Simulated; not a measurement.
# Angle-resolved view of trilayer YCl, part 2 of 4

Aim: the bands that angle-resolved photoemission would see on trilayer YCl, and the vacuum level.

DFT, r2SCAN, plane-wave PAW, default files, scalar-relativistic.

So far. Step 2 (The crystal that the slab is cut from): At the Fermi level the DOS is 15.60 states/eV a cell, and on the broadened curves Y 4d holds 86 % of the total there.

## 3. Relaxation

System of this step: YCl. The cell holds 12 atoms: 6 Cl and 6 Y. Its edges and angles: a = 3.752 Å, b = 3.752 Å, c = 39.499 Å, α = 90.0°, β = 90.0°, γ = 120.0°. It derives from YCl. How the cell was made: sheets cut from a layered crystal; 3 sheets. Regions: L1, 1 atom (1 Cl); L2, 1 atom (1 Y); L3, 1 atom (1 Y); mid, 2 atoms (2 Y); rest, 7 atoms (5 Cl and 2 Y). Vacuum lies along c.

Levels and vacuum steps follow bond lengths, so the atoms are relaxed first. A dispersion term is on, which sets the spacing of the sheets.

Contents of input.yaml:

```yaml
crystal:
  lattice:
    - [3.7523, 0.0, 0.0]
    - [-1.87615, 3.249587123, 0.0]
    - [0.0, 0.0, 39.499085]
  atoms:
    - { symbol: Cl, position: [0.666666667, 0.333333333, 0.810122184] }
    - { symbol: "Y", position: [0.333333333, 0.666666667, 0.76724026] }
    - { symbol: "Y", position: [0.0, 0.0, 0.697327463] }
    - { symbol: Cl, position: [0.666666667, 0.333333333, 0.65444554] }
    - { symbol: Cl, position: [0.0, 0.0, 0.577838322] }
    - { symbol: "Y", position: [0.666666667, 0.333333333, 0.534956398] }
    - { symbol: "Y", position: [0.333333333, 0.666666667, 0.465043602] }
    - { symbol: Cl, position: [0.0, 0.0, 0.422161678] }
    - { symbol: Cl, position: [0.333333333, 0.666666667, 0.34555446] }
    - { symbol: "Y", position: [0.0, 0.0, 0.302672537] }
    - { symbol: "Y", position: [0.666666667, 0.333333333, 0.23275974] }
    - { symbol: Cl, position: [0.333333333, 0.666666667, 0.189877816] }
kpoints:
  mp_grid: { grid: [6, 6, 1] }
scf:
  occupations: { method: fermi_dirac, width: 0.02 }
  n_extra_bands: 11
hamiltonian:
  xc: r2scan
  pseudopotentials: { kind: paw }
  dispersion: d3bj
output:
  forces: true
  write_potential: true
  volumetric_format: []
relax:
  f_tol: 0.03
  max_steps: 45
  cell: { fix: [c, alpha, beta] }
```

Command:

```
$ dft run input.yaml --threads 4 --pin off --max-ram 12288MiB --backend cpu --events-out ev --progress --plain --runs-dir out
```

Numbers of over 12 decimals in the logs are rounded to 6 here.

The log of the run:

```text
Warning: the engine holds no damping parameters fitted to this dispersion correction and functional, so the run takes those fitted to r2scan beside the three-body term, which d3bj leaves out (hamiltonian.dispersion, under Limitations)
[...]
Crystal: 12 atoms, lattice volume = 481.629 Å³
Basis set: ecut = 500 eV, 12145 PW (Γ), exchange–correlation on 120×120×1200 points (64 copies of the dense FFT grid, shifted against one another)
Bands: 65, of which v1, the nominal top of the filled ones, is band 54 counted from 1 (53 counted from 0)
Symmetry: 12 space group operations
[...]
k-points: 7 of 36
[...]
SCF iter   1: F=—  HF=-29680.924680 eV  |F-HF|=—  |Δ(HF+E_count)|=         —  Δρ=4.64e-3  dr2=5.96e-1  dr2_τ=5.41e-2  ethr=1.77e-3  ⟨swp⟩=9.0  Hψ=1903  notcnv=0
[...]
SCF iter  18: F=-29681.127028 eV  HF=-29681.127028 eV  |F-HF|=5.42e-9  |Δ(HF+E_count)|=   1.68e-8  Δρ=1.00e-6  dr2=1.76e-8  dr2_τ=1.40e-10  ethr=9.26e-11  ⟨swp⟩=8.3  Hψ=3007  notcnv=0
SCF 1 converged in 18 iterations: F = -29681.127028 eV  dr2 = 1.76e-8
[...]
relax step   1: F+E_penalty+E_count = -29681.12702828 eV  Δ(F+E_penalty+E_count) = +0.000e0 eV  max|allowed force component| = 2.001e-1 eV/Å  Δτ_max = 0.0000 Å  P = +0.507 GPa  Ω = 481.629 Å³  fix = [c, alpha, beta]  reactions: c +1.238 GPa  (18 SCF iters, dr2 threshold 1.00e-7 eV, accepted)
Crystal: 12 atoms, lattice volume = 484.005 Å³
Basis set: ecut = 500 eV, 12169 PW (Γ), exchange–correlation on 120×120×1200 points (64 copies of the dense FFT grid, shifted against one another)
[...]
iter 1 solved again at ethr=7.36e-4 eV; its pass at ethr=3.10e-3 eV (dr2=7.94e-1 eV) is discarded
[...]
SCF iter  11: F=-29680.709919 eV  HF=-29680.709919 eV  |F-HF|=3.10e-9  |Δ(HF+E_count)|=   4.00e-8  Δρ=6.09e-6  dr2=3.43e-7  dr2_τ=7.84e-9  ethr=1.11e-9  ⟨swp⟩=9.1  Hψ=3277  notcnv=0
SCF 2 converged in 11 iterations: F = -29680.709919 eV  dr2 = 3.43e-7
relax step   2: F+E_penalty+E_count = -29680.70991910 eV  Δ(F+E_penalty+E_count) = +4.171e-1 eV  max|allowed force component| = 9.563e-1 eV/Å  Δτ_max = 0.1949 Å  P = -0.827 GPa  Ω = 484.005 Å³  energy of the carried Pulay correction = -2.591e-4 eV  fix = [c, alpha, beta]  (11 SCF iters, dr2 threshold 1.20e-6 eV, rejected (line search))
Crystal: 12 atoms, lattice volume = 479.164 Å³
[...]
SCF iter  19: F=-29681.176558 eV  HF=-29681.176558 eV  |F-HF|=3.13e-10  |Δ(HF+E_count)|=  8.00e-11  Δρ=9.77e-8  dr2=6.06e-11  dr2_τ=8.72e-13  ethr=1.00e-12  ⟨swp⟩=6.0  Hψ=2296  notcnv=0
SCF 3 converged in 19 iterations: F = -29681.176558 eV  dr2 = 6.06e-11
relax step   3: F+E_penalty+E_count = -29681.17655766 eV  Δ(F+E_penalty+E_count) = -4.953e-2 eV  max|allowed force component| = 6.589e-2 eV/Å  Δτ_max = 0.0927 Å  P = -0.090 GPa  Ω = 479.164 Å³  energy of the carried Pulay correction = +2.701e-4 eV  fix = [c, alpha, beta]  reactions: c +0.094 GPa  (19 SCF iters, accepted)
[...]
relax step   4: F+E_penalty+E_count = -29681.18106290 eV  Δ(F+E_penalty+E_count) = -4.505e-3 eV  max|allowed force component| = 3.300e-2 eV/Å  Δτ_max = 0.0336 Å  P = -0.029 GPa  Ω = 476.806 Å³  energy of the carried Pulay correction = +5.300e-4 eV  fix = [c, alpha, beta]  reactions: c +0.115 GPa  (13 SCF iters, dr2 threshold 2.71e-7 eV, accepted)
[...]
relax step   5: F+E_penalty+E_count = -29681.18415944 eV  Δ(F+E_penalty+E_count) = -3.097e-3 eV  max|allowed force component| = 3.510e-2 eV/Å  Δτ_max = 0.0612 Å  P = +0.025 GPa  Ω = 473.651 Å³  energy of the carried Pulay correction = +8.794e-4 eV  fix = [c, alpha, beta]  reactions: c +0.055 GPa  (15 SCF iters, dr2 threshold 6.81e-8 eV, accepted)
[...]
relax step   6: F+E_penalty+E_count = -29681.18483371 eV  Δ(F+E_penalty+E_count) = -6.743e-4 eV  max|allowed force component| = 1.523e-2 eV/Å  Δτ_max = 0.0318 Å  P = +0.018 GPa  Ω = 473.934 Å³  energy of the carried Pulay correction = +8.480e-4 eV  fix = [c, alpha, beta]  reactions: c +0.052 GPa  (11 SCF iters, dr2 threshold 7.70e-8 eV, accepted)
[...]
SCF iter   1: F=—  HF=-29681.184148 eV  |F-HF|=—  |Δ(HF+E_count)|=         —  Δρ=2.01e-5  dr2=3.25e-7  dr2_τ=1.47e-6  ethr=5.73e-7  ⟨swp⟩=4.7  Hψ=3258  notcnv=0  defer=2
eigensolver tolerance schedule: the retry pair's looser diagonalisation over-reported the residual by 1901.16 of it (diagonalisation noise at 0.54 of the residual, at the tolerance the schedule requests for it); recorded, not acted on — ethr = c·dr2/N_el stays at c = 1.0e-1
[...]
SCF iter   2: F=—  HF=-29681.184088 eV  |F-HF|=—  |Δ(HF+E_count)|=   6.07e-5  Δρ=2.58e-6  dr2=5.95e-8  dr2_τ=2.39e-9  ethr=3.01e-10  ⟨swp⟩=3.6  Hψ=1124  notcnv=0
[...]
SCF iter  10: F=-29681.184088 eV  HF=-29681.184088 eV  |F-HF|=1.16e-10  |Δ(HF+E_count)|=  1.71e-10  Δρ=4.03e-8  dr2=9.18e-11  dr2_τ=3.09e-13  ethr=1.00e-12  ⟨swp⟩=7.7  Hψ=2103  notcnv=0
SCF 7 converged in 10 iterations: F = -29681.184088 eV  dr2 = 9.18e-11
relax step   7: F+E_penalty+E_count = -29681.18408769 eV  Δ(F+E_penalty+E_count) = +7.460e-4 eV  max|allowed force component| = 1.519e-2 eV/Å  Δτ_max = 0.0000 Å  P = +0.017 GPa  Ω = 473.934 Å³  fix = [c, alpha, beta]  reactions: c +0.052 GPa  stress off target by 1.04e-5 GPa on what of the cell is left free  SCF on the basis re-selected at this cell (its energy is not comparable with the rows above)  (10 SCF iters)
basis re-selected at this cell: Δ(F+E_penalty+E_count) = +7.460e-4 eV, ΔP = -0.001 GPa vs the last step (what re-selecting the basis moved, of the pressure what is left beyond the Pulay correction that the steps carried, after the strain that the cell walked since its last selection, with what the two solves' SCF thresholds leave and, on support functions, any second-order correction that the steps lacked; it is no m [...]
WARN: The output density's exchange-correlation potential varies sharply where the density is thin. Do not read a vacuum level from v_tot or v_xc, or from such a field of the output density. On a cell that repeats whose density bears no net charge and no dipole along the vacuum's axis use v_es (v_loc + v_h of the components); under efield.dipole_correction with no amplitude use v_es + v_field, which holds any externa [...]
SCF converged after 10 iterations
Free energy (F): -29681.184088 eV
[...]
Internal energy: -29681.122898 eV  (E = F + TS)
E sigma→0 (E₀):  -29681.153493 eV
Entropy (-TS):   -0.061190 eV (-5.099 meV/atom)
Fermi energy:    3.923947 eV
[...]
--- Forces (eV/Å), atoms counted from 1 ---
  atom   1  Cl    -0.00000000    -0.00000000    -0.00237296
  atom   2  Y     -0.00000000    -0.00000000     0.00842339
  atom   3  Y      0.00000000     0.00000000     0.00910371
  atom   4  Cl     0.00000000     0.00000000    -0.01402914
  atom   5  Cl    -0.00000000    -0.00000000     0.01518812
  atom   6  Y     -0.00000000    -0.00000000    -0.00413114
  atom   7  Y      0.00000000     0.00000000     0.00413114
  atom   8  Cl     0.00000000     0.00000000    -0.01518812
  atom   9  Cl    -0.00000000    -0.00000000     0.01402914
  atom  10  Y     -0.00000000    -0.00000000    -0.00910371
  atom  11  Y      0.00000000     0.00000000    -0.00842339
  atom  12  Cl     0.00000000     0.00000000     0.00237296
  max |Σ_I F_I| component: 2.78e-17 eV/Å
--- Stress (GPa, compression-positive) ---
        0.000010       0.000000       0.000000
       -0.000000       0.000010      -0.000000
        0.000000      -0.000000       0.051506
  P = ⅓ Tr σ = 0.0172 GPa (0.172 kbar)
--- Band table (eV; the first three rows and the last of 7) ---
  k-point 0: bands = [... 50 lower, 1.9060, 3.6556, 3.7519, 3.8622, 5.9103, 5.9103, 5.9177, 5.9258, ... 7 higher]
  k-point 1: bands = [... 50 lower, 2.0959, 3.8332, 3.8408, 3.8527, 5.1541, 5.1689, 5.1792, 5.9727, ... 7 higher]
  k-point 2: bands = [... 50 lower, 2.6604, 3.8329, 3.8729, 3.9106, 4.2313, 4.2502, 4.2664, 5.4533, ... 7 higher]
  k-point 6: bands = [... 50 lower, 3.5363, 3.8948, 3.8948, 3.8967, 3.8967, 3.8993, 3.8994, 6.5157, ... 7 higher]
--- Relaxed structure (6 steps of the walk, 5 accepted, 1 SCFs on fresh bases) ---
  F+E_penalty+E_count = -29681.18408769 eV   max|allowed force component| = 1.519e-2 eV/Å   (the final SCF, on the basis selected at the relaxed cell)
  cell:  # Å, volume = 473.9340 Å³
    - [3.722203, 0.0, 0]
    - [-1.861102, 3.223523, 0]
    - [0, 0, 39.499085]
  atoms:
    - { symbol: Cl, position: [0.666667, 0.333333, 0.815524] }
    - { symbol: Y, position: [0.333333, 0.666667, 0.771337] }
    - { symbol: Y, position: [0, 0, 0.699363] }
    - { symbol: Cl, position: [0.666667, 0.333333, 0.655435] }
    - { symbol: Cl, position: [0, 0, 0.579846] }
    - { symbol: Y, position: [0.666667, 0.333333, 0.535954] }
    - { symbol: Y, position: [0.333333, 0.666667, 0.464046] }
    - { symbol: Cl, position: [0, 0, 0.420154] }
    - { symbol: Cl, position: [0.333333, 0.666667, 0.344565] }
    - { symbol: Y, position: [0, 0, 0.300637] }
    - { symbol: Y, position: [0.666667, 0.333333, 0.228663] }
    - { symbol: Cl, position: [0.333333, 0.666667, 0.184476] }
```

Run time: 48 s. Hardware: 4 threads of AMD EPYC 9R14 (Zen 4), shared host; peak memory 2.3 GiB; 3 min of CPU time.

Relaxation path:

```csv
step,energy less that of the first step (eV),largest force component (eV/Å),pressure (GPa),volume (Å³)
1,0.0000,0.2001,0.51,481.63
2,0.4171,0.9563,-0.83,484.01
3,-0.0495,0.0659,-0.09,479.16
4,-0.0540,0.0330,-0.03,476.81
5,-0.0571,0.0351,0.02,473.65
6,-0.0578,0.0152,0.02,473.93
7*,-0.0571,0.0152,0.02,473.93
```

Relaxation steps marked * repeat the geometry before them on a plane-wave basis chosen anew for their cell, so energy and pressure can jump there. Relaxation step 2 was tried and not accepted.

The run keeps the 12 symmetry operations that it works with, so distortions that break them were not tested.

```csv
cell as run,before,after,change
a (Å),3.752,3.722,-0.8 %
b (Å),3.752,3.722,-0.8 %
```

The atoms that moved most (Å, along periodic axes as changes of fractional coordinates times the final cell, across vacuum about the mean position):

```csv
atom,dx,dy,dz,length
Cl1,0.000,0.000,0.213,0.213
Cl12,0.000,0.000,-0.213,0.213
Y11,0.000,0.000,-0.162,0.162
Y2,0.000,0.000,0.162,0.162
Y3,0.000,0.000,0.080,0.080
Y10,0.000,0.000,-0.080,0.080
Cl8,0.000,0.000,-0.079,0.079
Cl5,0.000,0.000,0.079,0.079
```

Numbers from this step:

```yaml
free_energy: -29681.1841 eV
energy_at_zero_smearing: -29681.1535 eV
smearing_term_ts: 0.06119 eV
fermi_energy: 3.924 eV
pressure: 0.01718 GPa
work_function_upper_face: 4.751 eV
work_function_lower_face: 4.751 eV
```

The relaxation ends with a largest force component of 0.015 eV/Å.

## 4. Bands by layer

This is the main run. States are solved along the surface zone's path and weighed by where they lie along the normal, since photoemission sees the top layers.

Contents of input.yaml:

```yaml
crystal:
  lattice:
    - [3.7222033171, 0.0, 0.0]
    - [-1.8611016586, 3.2235226307, 0.0]
    - [0.0, 0.0, 39.499085]
  atoms:
    - { symbol: Cl, position: [0.6666666667, 0.3333333333, 0.8155244876] }
    - { symbol: "Y", position: [0.3333333333, 0.6666666667, 0.7713367961] }
    - { symbol: "Y", position: [0.0, 0.0, 0.699363305] }
    - { symbol: Cl, position: [0.6666666667, 0.3333333333, 0.6554350841] }
    - { symbol: Cl, position: [0.0, 0.0, 0.5798460042] }
    - { symbol: "Y", position: [0.6666666667, 0.3333333333, 0.5359540764] }
    - { symbol: "Y", position: [0.3333333333, 0.6666666667, 0.4640459236] }
    - { symbol: Cl, position: [0.0, 0.0, 0.4201539958] }
    - { symbol: Cl, position: [0.3333333333, 0.6666666667, 0.3445649159] }
    - { symbol: "Y", position: [0.0, 0.0, 0.300636695] }
    - { symbol: "Y", position: [0.6666666667, 0.3333333333, 0.2286632039] }
    - { symbol: Cl, position: [0.3333333333, 0.6666666667, 0.1844755124] }
kpoints:
  mp_grid: { grid: [12, 12, 1] }
scf:
  occupations: { method: fermi_dirac, width: 0.02 }
  n_extra_bands: 18
hamiltonian:
  xc: r2scan
  pseudopotentials: { kind: paw }
output:
  forces: true
  write_potential: true
  volumetric_format: []
  efg: { contact_densities: true }
  dos:
    projected: true
    de: 0.05
    e_range: [-30, 12]
    method: { smearing: { sigma: 0.12, scheme: gaussian } }
  eigenstates:
    kpoints:
      - [0.33333333, 0.33333333, 0.0]
      - [0.3125, 0.3125, 0.0]
      - [0.29166667, 0.29166667, 0.0]
      - [0.27083333, 0.27083333, 0.0]
      - [0.25, 0.25, 0.0]
      - [0.22916667, 0.22916667, 0.0]
      # [... 30 more points ...]
      - [0.375, 0.25, 0.0]
      - [0.35416667, 0.29166667, 0.0]
    e_range: [-8.0, 6.0]
    unfold:
      supercell_matrix: [[1, 0, 0], [0, 1, 0], [0, 0, 1]]
      layers:
        axis: 3
        edges: [0.083208, 0.26465, 0.419825, 0.580175, 0.735349, 0.916791]
```

The log of the run:

```text
[...]
Crystal: 12 atoms, lattice volume = 473.934 Å³
Basis set: ecut = 500 eV, 12025 PW (Γ), exchange–correlation on 120×120×1200 points (64 copies of the dense FFT grid, shifted against one another)
Bands: 72, of which v1, the nominal top of the filled ones, is band 54 counted from 1 (53 counted from 0)
Symmetry: 12 space group operations
[...]
k-points: 19 of 144
[...]
SCF iter   1: F=—  HF=-29679.628304 eV  |F-HF|=—  |Δ(HF+E_count)|=         —  Δρ=4.77e-3  dr2=5.99e-1  dr2_τ=5.32e-2  ethr=1.77e-3  ⟨swp⟩=7.0  Hψ=5704  notcnv=0  defer=54
[...]
SCF iter  13: F=-29679.829707 eV  HF=-29679.829707 eV  |F-HF|=9.45e-9  |Δ(HF+E_count)|=   7.76e-8  Δρ=1.16e-6  dr2=7.72e-9  dr2_τ=6.00e-10  ethr=9.26e-11  ⟨swp⟩=21.1  Hψ=10721  notcnv=0
SCF 1 converged in 13 iterations: F = -29679.829707 eV  dr2 = 7.72e-9
[...]
NSCF: frozen V_eff on 38 k-points
[...]
SCF converged after 13 iterations
Free energy (F): -29679.829707 eV
[...]
Internal energy: -29679.777874 eV  (E = F + TS)
E sigma→0 (E₀):  -29679.803790 eV
Entropy (-TS):   -0.051833 eV (-4.319 meV/atom)
Fermi energy:    3.934226 eV
[...]
--- Forces (eV/Å), atoms counted from 1 ---
  atom   1  Cl    -0.00000000    -0.00000000     0.03344682
  atom   2  Y     -0.00000000     0.00000000     0.03969013
  atom   3  Y      0.00000000    -0.00000000     0.01437150
  atom   4  Cl     0.00000000    -0.00000000    -0.02229869
  atom   5  Cl    -0.00000000     0.00000000     0.02444170
  atom   6  Y     -0.00000000     0.00000000    -0.00398913
  atom   7  Y      0.00000000    -0.00000000     0.00398913
  atom   8  Cl     0.00000000     0.00000000    -0.02444170
  atom   9  Cl    -0.00000000     0.00000000     0.02229869
  atom  10  Y     -0.00000000     0.00000000    -0.01437150
  atom  11  Y      0.00000000    -0.00000000    -0.03969013
  atom  12  Cl     0.00000000     0.00000000    -0.03344682
  max |Σ_I F_I| component: 2.78e-17 eV/Å
[...]
atom   1  Cl V_zz =    -0.073652   η = 0.0000   by run symmetry: allowed
            electrostatic potential = -1771.629505 V   contact ρ = 24060.708552 e/Å³
  atom   2  Y  V_zz =    -4.165099   η = 0.0000   by run symmetry: allowed
            electrostatic potential = -5707.536233 V   contact ρ = 443564.044727 e/Å³
  atom   3  Y  V_zz =    -4.139742   η = 0.0000   by run symmetry: allowed
            electrostatic potential = -5707.546202 V   contact ρ = 443563.921041 e/Å³
  atom   4  Cl V_zz =    -0.248845   η = 0.0000   by run symmetry: allowed
            electrostatic potential = -1771.595989 V   contact ρ = 24060.866570 e/Å³
  atom   5  Cl V_zz =    -0.256136   η = 0.0000   by run symmetry: allowed
            electrostatic potential = -1771.589343 V   contact ρ = 24060.866482 e/Å³
  atom   6  Y  V_zz =    -4.095789   η = 0.0000   by run symmetry: allowed
            electrostatic potential = -5707.549446 V   contact ρ = 443563.897400 e/Å³
  atom   7  Y  V_zz =    -4.095789   η = 0.0000   by run symmetry: allowed
            electrostatic potential = -5707.549446 V   contact ρ = 443563.897400 e/Å³
  atom   8  Cl V_zz =    -0.256136   η = 0.0000   by run symmetry: allowed
            electrostatic potential = -1771.589343 V   contact ρ = 24060.866482 e/Å³
  atom   9  Cl V_zz =    -0.248845   η = 0.0000   by run symmetry: allowed
            electrostatic potential = -1771.595989 V   contact ρ = 24060.866570 e/Å³
  atom  10  Y  V_zz =    -4.139742   η = 0.0000   by run symmetry: allowed
            electrostatic potential = -5707.546202 V   contact ρ = 443563.921041 e/Å³
  atom  11  Y  V_zz =    -4.165099   η = 0.0000   by run symmetry: allowed
            electrostatic potential = -5707.536233 V   contact ρ = 443564.044727 e/Å³
  atom  12  Cl V_zz =    -0.073652   η = 0.0000   by run symmetry: allowed
            electrostatic potential = -1771.629505 V   contact ρ = 24060.708552 e/Å³
--- Band table (eV; the first three rows and the last of 19) ---
  k-point 0: bands = [... 50 lower, 1.9100, 3.6584, 3.7543, 3.8651, 5.9117, 5.9117, 5.9180, 5.9268, ... 14 higher]
  k-point 1: bands = [... 50 lower, 1.9662, 3.7195, 3.7852, 3.8622, 5.6608, 5.6763, 5.6877, 5.9663, ... 14 higher]
  k-point 2: bands = [... 50 lower, 2.1003, 3.8360, 3.8433, 3.8557, 5.1563, 5.1707, 5.1814, 5.9733, ... 14 higher]
  k-point 18: bands = [... 50 lower, 3.5395, 3.8998, 3.8998, 3.9011, 3.9011, 3.9042, 3.9042, 6.5193, ... 14 higher]
```

It took 29 s on 4 threads; peak memory 2.7 GiB; 1.9 min of CPU time.

Numbers from this step:

* free energy: -29679.8297 eV
* energy at zero smearing: -29679.8038 eV
* smearing term TS: 0.05183 eV
* Fermi energy: 3.934 eV
* share of occupied states in no projected shell: 0.0081 of the occupied states in the window
* DOS at the Fermi level: 27.31 states/eV/cell
* work function, upper face: 4.740 eV
* work function, lower face: 4.740 eV

A(k,E), total over k along the path and E. Zero: Fermi level.

Ten even steps from '0' (0.1 eV⁻¹) to '9' (19.1 eV⁻¹), each cell a mean:
```
544321112332223443222222222234
123557777755555653210000000221
000000001146765322210000012100
000000001210000220012222210000
000000121000000002100000000000
001123200000000000122100000000
554432222222222222223455555556
122200000000000000000123332221
000022000000000000012100000000
000000222000000012210000000000
000000000122222210000000000000
000000000000000000000000000000
000000000000000000000000000000
000000000000000000000000000000
000000000011211100000000000000
000113455799999865554444321100
567887566421111366445566789765
886555543222222224553111112478
223322111112221111124555555422
000000000000000000000000000000
000000000000000000000000000000
000000000000000000000000000000
```
Columns: k along the path (Å⁻¹) from 0 to 2.66; rows upwards: E (eV) from -7.7 to 3.00.

[end of part 2 of 4]

[Logs are printed without paths, hosts, clocks, repeated set-up lines and the standing remarks that a program may print on its own settings, such as how far it seeks lower states.]

[Hosts, paths, dates, database ids (printed as entryN), source tags and the programs' standing remarks are cut or masked in the printed files.]

[Maps of the electrostatic potential energy from the program leave out the sawtooth potential of an applied field or a dipole correction, so their vacuum need not be flat; work functions include it.]
